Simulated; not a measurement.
**What do other settings change for liquid ZrO2 at 3073 K (114 atoms)?**

Density of this cell: 4.70 g/cm³. The cell holds 114 atoms: 76 O and 38 Zr. Its edges and angles: a = 11.827 Å, b = 11.827 Å, c = 11.827 Å, α = 90.0°, β = 90.0°, γ = 90.0°. 114 atoms (76 O, 38 Zr) placed at random at 4.46 g/cm³, melted at 4500 K for 20 ps at fixed volume with the Morse and Coulomb pair potential with partial charges (Pedone, Malavasi, Menziani, Cormack and Segre, J. Phys. Chem. B 110, 11780 (2006)). Snapshot at the end of a hold of 20 ps at 3073 K and zero pressure.

Geometry: as built.

Reference run: Kohn-Sham DFT, PBE, PAW (set soft_1), plane waves, cutoff 420 eV, k-mesh 2×2×2, fermi-dirac smearing of 0.025 eV.

| Quantity | Value |
| --- | --- |
| r.m.s. force component | 1.422 eV/Å |
| pressure | -9.625 GPa |
| gap (highest filled to lowest empty level) | 1.46 eV |
| SCF cycles | 16 |
| time | 4.5 s on 1 × NVIDIA GB200 with 32 threads of Arm Neoverse V2, shared host |

**Question.** The cell is repeated and solved at Γ. How do error, time and memory go?
- plane waves, 114 atoms (1×1×1)
- support functions, 114 atoms (1×1×1)
- plane waves, 912 atoms (2×2×2)
- support functions, 912 atoms (2×2×2)
- truncated density matrix, 912 atoms (2×2×2)
- support functions, 3078 atoms (3×3×3)
- truncated density matrix, 3078 atoms (3×3×3)

Differences are against the typed cell on a 2×2×2 mesh, which samples like Γ on 912 atoms (r.m.s. force component 1.42 eV/Å, gap 1.46 eV). Every repeated cell is solved at Γ, and forces are averaged over the copies of each atom. Hardware: 1 × NVIDIA GB200 with 32 threads of Arm Neoverse V2, shared host.

| atoms | repeats | basis | Δ force, r.m.s. (meV/Å) | Δ energy (meV/atom) | less plane waves of the same size (meV/atom) | gap (eV) | spread among copies (meV/Å) | SCF cycles | time | host memory (GiB) | planned on the GPU (GiB) |
| --- | --- | --- | --- | --- | --- | --- | --- | --- | --- | --- | --- |
| 114 | 1×1×1 | plane waves | 8.63 | 0.372 | - | 1.49 | - | 16 | 1.5 s | 1.2 | 5.1 |
| 114 | 1×1×1 | support functions | 8.70 | -2.51 | -2.9 | 1.49 | - | 14 | 4 s | 1.1 | 5.3 |
| 912 | 2×2×2 | plane waves | 0.009 | 0 | - | 1.46 | 0 | 18 | 35 s | 2.7 | 75 |
| 912 | 2×2×2 | support functions | 0.688 | -2.95 | -2.9 | 1.46 | 0.016 | 24 | 33 s | 3.3 | 30 |
| 912 | 2×2×2 | truncated density matrix | 0.683 | -2.94 | -2.9 | - | 0.008 | 22 | 26 s | 3.2 | 31 |
| 3078 | 3×3×3 | support functions | 0.697 | -2.87 | - | 1.47 | 0.10 | 26 | 3.8 min | 8.0 | 68 |
| 3078 | 3×3×3 | truncated density matrix | 0.69 | -2.86 | - | - | 0.094 | 24 | 1.9 min | 13 | 72 |

Repeating the cell at Γ samples more k-points: in plane waves the energy difference from the dense mesh goes from 0.372 meV/atom at 114 atoms to 0 at 912, and the force difference from 8.6 to 0.009 meV/Å; the gap goes from 1.49 to 1.46 eV. With plane waves, the time grows as the 1.5 power of the atom count between the two largest sizes, 114 and 912 atoms. The smaller run is short enough for fixed overheads to flatten this slope. With support functions, the time grows as the 1.6 power of the atom count between the two largest sizes, 912 and 3078 atoms. With the truncated density matrix, the time grows as the 1.2 power of the atom count between the two largest sizes, 912 and 3078 atoms. At 3078 atoms truncation (run in mixed precision) changes the energy by +0.0077 meV/atom and takes 0.50 times the time of the full density matrix. At equal size the support functions lie 2.9 meV/atom below plane waves, likely because their grid holds more waves than 420 eV; no run tests this. Support functions take 2.7 times the time of plane waves at 114 atoms and 0.95 times at 912, so the crossover lies within the series. The truncated run is already faster than plane waves at 912 atoms (0.75 times their time). Each time is a single run, so ratios and crossover are rough. At the largest size the support functions' forces differ from the reference by 0.049 % of the r.m.s. force, which holds the difference of sampling between the two as well as that of the basis. In some support-function runs the search for missed states was left out or partial.

[Hosts, paths, dates, database ids (printed as entryN), source tags and the programs' standing remarks are cut or masked in the printed files.]
